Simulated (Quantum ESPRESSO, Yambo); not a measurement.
# CdSe (Cadmoselite): Bethe-Salpeter spectra with Yambo, part 2 of 3

Aim: follow the lowest exciton of CdSe (Cadmoselite) as the mesh is refined.

Quantum ESPRESSO 7.5 and Yambo 5.3.0; PBE and many-body steps on it, plane waves. Known limits of the many-body steps: not at the basis limit; mesh may overstate the screening; no spin-orbit coupling in some runs; coarse k mesh; bindings not settled in the k mesh.

So far. Step 4 (Screening and self-energy, 3×3×2 mesh, 209 bands …): The gap on the mesh goes from 0.70 eV to 1.28 eV, a correction of +0.58 eV. Step 5 (Empty states on the mesh, 3×3×2 mesh, 140 bands): On this mesh the gap is 0.588 eV.

The database entry behind the starting cell differs from later determinations by our own check (inner coordinate of an old entry), so it need not match the best structure at ambient conditions.

**7. Excitons**

Light makes an electron and a hole together. The Bethe-Salpeter equation adds their screened attraction and their exchange, in a window of bands around the gap.

This step: Bethe-Salpeter equation on PBE with a scissors shift with spin-orbit coupling, plane waves, norm-conserving pseudopotentials.

bse3.in reads:

```
optics
bss
bse
em1s
dipoles
rim_cut
RandQpts= 1000000
RandGvec= 1 RL
Chimod= "HARTREE"
BSKmod= "SEX"
BSEmod= "resonant"
BSSmod= "d"
BSENGexx= 20 Ry
BSENGBlk= 4 Ry
% BSEQptR
 1 | 1 |
%
% BSEBands
 77 | 92 |
%
% BEnRange
 0 | 3 | eV
%
% BDmRange
 0.1 | 0.1 | eV
%
BEnSteps= 61
% BLongDir
 1 | 0 | 0 |
%
% BndsRnXs
 53 | 140 |
%
NGsBlkXs= 4 Ry
% LongDrXs
 1 | 1 | 1 |
%
% KfnQP_E
 0.581 | 1.0 | 1.0 |
%
WRbsWF
FFTGvecs= 47 Ry
```

The run is started by

```bash
$ OMP_NUM_THREADS=2 mpirun -n 4 yambo -F bse3.in -J bse3 -C bse3 > bse3.log
```

Output:

```text
 Yambo, version 5.3.0

 [02] CORE Variables Setup
 =========================

  [... cell, symmetries and grids as in the set-up ...]

  [02.05] Energies & Occupations
  ==============================

  [X] === General ===
  [X] Electronic Temperature                        :  0.000000  0.000000 [eV K]
  [X] Bosonic    Temperature                        :  0.000000  0.000000 [eV K]
  [X] Finite Temperature mode                       : no
  [X] El. density                                   :  0.78285E+24 [cm-3]
  [X] Fermi Level                                   :  8.217941 [eV]

  [X] === Gaps and Widths ===
  [X] Conduction Band Min                           :  0.588029 [eV]
  [X] Valence Band Max                              :  0.000000 [eV]
  [X] Filled Bands                                  :   88
  [X] Empty Bands                                   :   89  140
  [X] Direct Gap                                    :  0.588029 [eV]
  [X] Direct Gap localized at k                     :  1
  [X] Indirect Gap                                  :  0.588029 [eV]
  [X] Indirect Gap between kpts                     :  1  1
  [X] Last valence band width                       :  1.800892 [eV]
  [X] 1st conduction band width                     :  3.687993 [eV]

 [03] Transferred momenta grid and indexing
 ==========================================

 [BZ sampling] Q-grid is User defined and/or read from the database

 IBZ Q-points                                      :   6
 BZ  Q-points                                      :  18

 K/Q-points units:
 rlu = crystal or reduced units; cc = cartesian coordinates; iku = interal k-units

 Q [1]          [rlu]:  0.000000  0.000000  0.000000
 Q [2]          [rlu]:  0.000000  0.000000 -0.500000
 Q [3]          [rlu]: -0.12136E-16  0.33333       0.0000
 Q [4]          [rlu]: -0.12136E-16  0.33333     -0.50000
 Q [5]          [rlu]:  0.333333  0.333333  0.000000
 Q [6]          [rlu]:  0.333333  0.333333 -0.500000

  [03.01] X + BSE indexes
  =======================

   [03.01.01] Sigma indexes
   ========================

 [04] Coloumb potential Random Integration (RIM)
 ===============================================

  [04.01] RIM initialization
  ==========================

  * Diagonal components only detected *

  8 x (sBL volume)        :  0.145330 [a.u.]
  sBZ random points       :  1000000
  Points outside the sBZ  :   7980387
  RL volume               :  0.326993 [a.u.]
  Integrated volume       :  0.327797 [a.u.]

  [04.02] RIM integrals
  =====================

  Gamma point sphere radius             :  0.095368 [a.u.]
  Points outside the sphere             :   800063
  [Int_sBZ(q=0) 1/q^2]*(Vol_sBZ)^(-1/3) =:  7.697419
                                 should be <:  7.795600

  Summary of Coulomb integrals for non-metallic bands |Q|[au] RIM/Bare

  Q [1] 0.100000E-4 0.987406 * Q [2] 0.236818 0.992990
  Q [3] 0.297619 1.087479 * Q [4] 0.380341 1.048230
  Q [5] 0.515491 1.031768 * Q [6] 0.567286 1.024597

 [05] External/Internal QP corrections
 =====================================

 [QP_apply] Action to be applied: USER defined scissor

  [05.01]  QP corrections report
  ==============================

  [K+QP] === General ===
  [K+QP] Electronic Temperature                     :  0.000000  0.000000 [eV K]
  [K+QP] Bosonic    Temperature                     :  0.000000  0.000000 [eV K]
  [K+QP] Finite Temperature mode                    : no
  [K+QP] El. density                                :  0.78285E+24 [cm-3]
  [K+QP] Fermi Level                                :  0.000000 [eV]

  [K+QP] === Gaps and Widths ===
  [K+QP] Conduction Band Min                        :  1.169029 [eV]
  [K+QP] Valence Band Max                           :  0.000000 [eV]
  [K+QP] Filled Bands                               :   88
  [K+QP] Empty Bands                                :   89  140
  [K+QP] Direct Gap                                 :  1.169029 [eV]
  [K+QP] Direct Gap localized at k                  :  1
[...]
[coarse-grid] Minimum Bare Gap        [ev]:  0.588029
  [coarse-grid] Minimum Gap Correction  [ev]:  0.581000

  Eqp @ K [1]
  -207.0483 -207.0483 -207.0483 -207.0483 -150.5211 -150.5211 -150.5211 -150.5211
  -144.6529 -144.6529 -144.6529 -144.6529 -144.6461 -144.6461 -144.6461 -144.6461
  -101.7252 -101.7252 -101.7252 -101.7252  -66.8354  -66.8354  -66.8353  -66.8353
  -61.01878 -61.01878 -61.01854 -61.01854 -61.01717 -61.01717 -61.01711 -61.01711
  -47.29921 -47.29921 -47.29919 -47.29919 -47.28911 -47.28911 -47.28910 -47.28910
  -46.40803 -46.40803 -46.40803 -46.40803 -46.39822 -46.39822 -46.39817 -46.39817
[...]
[... 6 further rows ...]
[...]
18.68286  18.68287  19.83151  19.83152
  Eqp @ K [2]
[...]
[... 6 further rows ...]
[...]
21.35563  21.35563  21.35563  21.35563
  Eqp @ K [3]
[...]
[... 6 further rows ...]
[...]
18.95240  18.97383  20.76662  20.91593
  Eqp @ K [4]
[...]
[... 6 further rows ...]
[...]
18.67837  18.67838  18.68612  18.68612
  Eqp @ K [5]
[...]
[... 6 further rows ...]
[...]
19.94327  19.94327  20.97874  20.97910
  Eqp @ K [6]
[...]
-7.585751 -7.585751 -7.523805 -7.523805 -7.502252 -7.502252 -7.427857 -7.427856
  -7.175992 -7.175992 -7.021424 -7.021424 -4.295591 -4.295590 -4.197844 -4.197844
     [... 6 further rows ...]
   17.43721  17.43721  17.50265  17.50265  18.46504  18.46504  18.46995  18.46995
   19.30230  19.30236  19.32012  19.32014

 [06] Dipoles
 ============

  [06.01] Setup: observables and procedures
  =========================================

  [WARNING] [x,Vnl] slows the Dipoles computation. To neglect it rename the ns.kb_pp file

  [WARNING] [r,Vnl^pseudo] included in position and velocity dipoles.

  [WARNING] In case H contains other non local terms, these are neglected

 [07] Static Dielectric Matrix
 =============================

 [WR./bse3//ndb.em1s]------------------------------------------------------------
  Brillouin Zone Q/K grids (IBZ/BZ)                :   6  18   6  18
  RL vectors                                       :   4079 [WF]
  Coulomb cutoff potential                         : none
  Electronic Temperature                           :  0.000000 [K]
  Bosonic    Temperature                           :  0.000000 [K]
  Static diel. fun.  energies                      : Perdew, Burke & Ernzerhof(X)+Perdew, Burke & Ernzerhof(C)
  wavefunctions                                    : Perdew, Burke & Ernzerhof(X)+Perdew, Burke & Ernzerhof(C)
  Global Gauge                                     : length
  X matrix size                                    :  111
  X band range                                     :   53  140
  X e/h energy range                               : -1.000000 -1.000000 [eV]
  X Time ordering                                  : T
  X Hxc Kernel                                     : HARTREE
  X Drude frequency                                :  0.000000  0.000000
  X poles                                          :  100.0000 [o/o]
  RL vectors in the sum                            :   4079
  [r,Vnl] included                                 : yes
  Field direction                                  :  0.577350E-5  0.577350E-5  0.577350E-5
  BZ energy Double Grid                            : no
  BZ energy DbGd points                            : 0
  BZ Q point size factor                           : -1.000000
  X Optical Averaged directions                    : none

 [08] Bethe Salpeter Equation driver
 ===================================

  [08.01] Bethe Salpeter Equation @q1
  ===================================

   [08.01.01] Transition pre-analysis @q1
   ======================================

   [08.01.02] Transition Groups build-up @q1
   =========================================

   [BSK] Transition groups (total):  12
   [BSK] Size (resonant):   864
   [BSK]         (total):   864
   [BSK] N. of matrices :  1

   [08.01.03] Loading Dipoles @q1
   ==============================

   [08.01.04] Independent Particles properties @q1
   ===============================================

   ==========================================================

   [BSE] Exchange components :  1141
   [BSE] Correlation components :   111   373

    [08.01.05.01] Screened interaction header I/O
    =============================================

    [08.01.05.02] Main kernel loop
    ==============================

    [08.01.05.03] Wave-Function Phases
    ==================================

    [BSE] WF phases found       :  25.00000 [o/o]

   [08.01.06] BSE solver(s) @q1
   ============================

   [08.01.07] Diago Solver @q1
   ===========================

 [11] Game Over & Game summary
```

Numbers from this step:

| Property | Result |
| --- | --- |
| transitions in the window | 864 |
| direct gap of the transition levels | 1.169 eV |
| lowest state | 1.095 eV |
| first strong exciton (over a fiftieth of the strongest listed) | 1.100 eV |
| binding of the lowest state below the direct gap | 0.07379 eV |
| Coulomb term of one mesh cell | 0.06331 eV |

The binding is 1.2 times the screened Coulomb term of one mesh cell (0.06 eV), so it is not shown settled.

The lowest state lies at 1.095 eV, 0.074 eV under the direct gap.

Lines within 3 meV are set at the lowest of them, and the highest group, which the list may cut short, is left out. Exciton lines, with heights relative to the strongest:

```
position (eV)  lines merged  strength, relative
        1.095             2                 0.0
        1.100             3                 6.5
        1.116             2                 100
        1.120             1                 0.1
        1.460             1                 0.0
        1.469             3                  23
        1.806             2                 0.0
        1.822             2                 0.0
        2.034             2                 0.0
        2.054             2                 0.0
        2.490             2                 0.0
```

Field along x; broadening 0.1 eV; transition window only. Limits: finite bands, cutoff and mesh; mesh may overstate the screening; coarse k mesh; exciton not shown settled in the k mesh. The ε₂ by photon energy; read off at these points:

```
photon energy (eV)   BSE  no electron-hole interaction
              0.00  1.37                          1.15
              0.10  1.63                          1.36
              0.15  1.79                          1.49
              0.25  2.20                          1.81
              0.30  2.46                          2.01
              0.40  3.14                          2.53
              0.50  4.16                          3.28
              0.55  4.87                          3.79
              0.65  6.97                          5.26
              0.75  10.8                          7.81
              0.80  14.1                          9.84
              0.90  26.9                          17.2
              0.95  40.3                          24.2
              1.05   104                          57.1
              1.10   144                          93.1
              1.15   132                           133
              1.20  88.0                           128
              1.30  41.1                          54.7
              1.40  37.4                          30.3
              1.45  42.5                          29.4
              1.55  26.6                          31.9
              1.60  17.8                          23.5
              1.70  9.35                          11.1
              1.80  5.94                          6.49
              1.85  4.96                          5.27
              1.95  3.69                          3.76
              2.05  2.93                          2.89
              2.10  2.67                          2.59
              2.20  2.30                          2.17
              2.25  2.18                          2.01
              2.35  2.04                          1.80
              2.45  2.04                          1.69
              2.50  2.09                          1.67
              2.60  2.36                          1.69
              2.70  3.02                          1.83
              2.75  3.65                          1.97
              2.85  6.46                          2.49
              2.90  9.55                          2.96
              3.00  17.1                          4.87
```

**8. Empty states on the mesh, 3×3×4 mesh, 140 bands**

This step: Quantum ESPRESSO 7.5; DFT, PBE with spin-orbit coupling, plane waves, norm-conserving pseudopotentials.

pw.in reads:

```
&control
  calculation = 'nscf'
  prefix = 'x'
  outdir = 'o'
  pseudo_dir = 'pseudo'
/
&system
  ibrav = 0
  nat = 4
  ntyp = 2
  ecutwfc = 104.0
  nbnd = 140
  force_symmorphic = .true.
  noncolin = .true.
  lspinorb = .true.
/
&electrons
  conv_thr = 1e-9
  electron_maxstep = 80
  diago_full_acc = .true.
  diago_thr_init = 5e-6
/
ATOMIC_SPECIES
  Cd 112.41 Cd.upf
  Se 78.971 Se.upf
CELL_PARAMETERS angstrom
  4.3000000000 -0.0000000000 0.0000000000
  -2.1500000000 3.7239092363 0.0000000000
  0.0000000000 0.0000000000 7.0200000000
ATOMIC_POSITIONS crystal
  Cd 0.3333333333 0.6666666667 0.0000000000
  Cd 0.6666666667 0.3333333333 0.5000000000
  Se 0.3333333333 0.6666666667 0.3850000000
  Se 0.6666666667 0.3333333333 0.8850000000
K_POINTS automatic
  3 3 4 0 0 0
```

The run is started by

```bash
$ OMP_NUM_THREADS=1 mpirun -n 8 pw.x -nk 4 -in pw.in > pw.out
```

Output:

```text
[banner, memory and clock lines left out]
Program PWSCF v.7.5 starts

     Atomic positions and unit cell read from directory:
     o/x.save/

     Message from routine setup:
     using ibrav=0 with symmetry is DISCOURAGED, use correct ibrav instead

     bravais-lattice index     =            0
     lattice parameter (alat)  =       8.1258  a.u.
     unit-cell volume          =     758.5798 (a.u.)^3
     number of atoms/cell      =            4
     number of atomic types    =            2
     number of electrons       =        88.00
[...]
k = 0.0000 0.0000-0.3063 ( 13604 PWs)   bands (ev):

  -198.8304-198.8304-198.8304-198.8304-142.3032-142.3032-142.3032-142.3032
  -136.4349-136.4349-136.4349-136.4349-136.4282-136.4282-136.4282-136.4282
[...]
0.7575   0.7575   0.7575   0.7575   5.5323   5.5323   5.5323   5.5323
     [... 6 further rows ...]
    23.3840  23.3840  23.3840  23.3840  28.5382  28.5382  28.5382  28.5382
    28.9926  28.9926  28.9926  28.9926

          k = 0.0000 0.3849 0.0000 ( 13583 PWs)   bands (ev):

     [... further k-points ...]

     highest occupied, lowest unoccupied level (ev):     8.2179    8.8060

     XML data file, pseudopotentials, collected wavefunctions
```

Run time: 40 s. Hardware: 8 MPI ranks; peak memory 1.9 GiB.

This step gave:

```yaml
gap: 0.5880 eV
k_of_the_valence_top: 0, 0, 0
k_of_the_conduction_bottom: 0, 0, 0
least_direct_gap: 0.5880 eV
k_points_computed: 10
lowest_point_of_the_top_converged_band_above_the_valence_top: 18.11 eV
```

On this mesh the gap is 0.588 eV.

**9. Conversion and set-up**

This step: Yambo 5.3.0; conversion and set-up on PBE with spin-orbit coupling, plane waves, norm-conserving pseudopotentials.

The run is started by

```bash
$ (cd o/x.save; p2y > p2y.log; mv SAVE ../..); yambo > setup.log
```

Output:

```text
 Yambo, version 5.3.0

 [02] CORE Variables Setup
 =========================

  [02.01] Unit cells
  ==================

  Cell kind             :  HCP
  Atoms in the cell     :  Cd  Se
  number of Cd atoms    :  2
  number of Se atoms    :  2

  List of atomic masses
  Mass of Cd    :  112.4100
  Mass of Se    :  78.97100

  List of atomic coordinates    : [cc]
  Cd1       : -0.40629E-09   4.6914       0.0000      order 1
  Cd2       :  4.062911  2.345723  6.632939  order 2
  Se1       : -0.40629E-09   4.6914       5.1074      order 3
[...]
IBZ Q-points                                      :  10
 BZ  Q-points                                      :   36

 K/Q-points units:
 rlu = crystal or reduced units; cc = cartesian coordinates; iku = interal k-units

 Q [ 1]         [rlu]:  0.000000  0.000000  0.000000
 Q [ 2]         [rlu]:  0.000000  0.000000  0.250000
 Q [ 3]         [rlu]:  0.000000  0.000000 -0.500000
[...]
Q [ 8]         [rlu]:  0.333333  0.333333  0.250000
 Q [ 9]         [rlu]:  0.333333  0.333333 -0.500000
 Q [10]         [rlu]:  0.12136E-16 -0.33333      0.25000

  [03.01] X indexes
  =================

   [03.01.01] Sigma indexes
   ========================

 [06] Game Over & Game summary
```

(Part 2 of 3 ends here.)

[Paths, hosts, dates, memory and timing lines, banners, echoed tables and standing remarks are left out of the program output.]

[Logs are printed without paths, hosts, clocks, repeated set-up lines and the standing remarks that a program may print on its own settings, such as how far it seeks lower states.]

[Runs of the session that timed out or met a known fault of the program may be left out.]

[Hosts, paths, dates, database ids (printed as entryN), source tags and the programs' standing remarks are cut or masked in the printed files.]
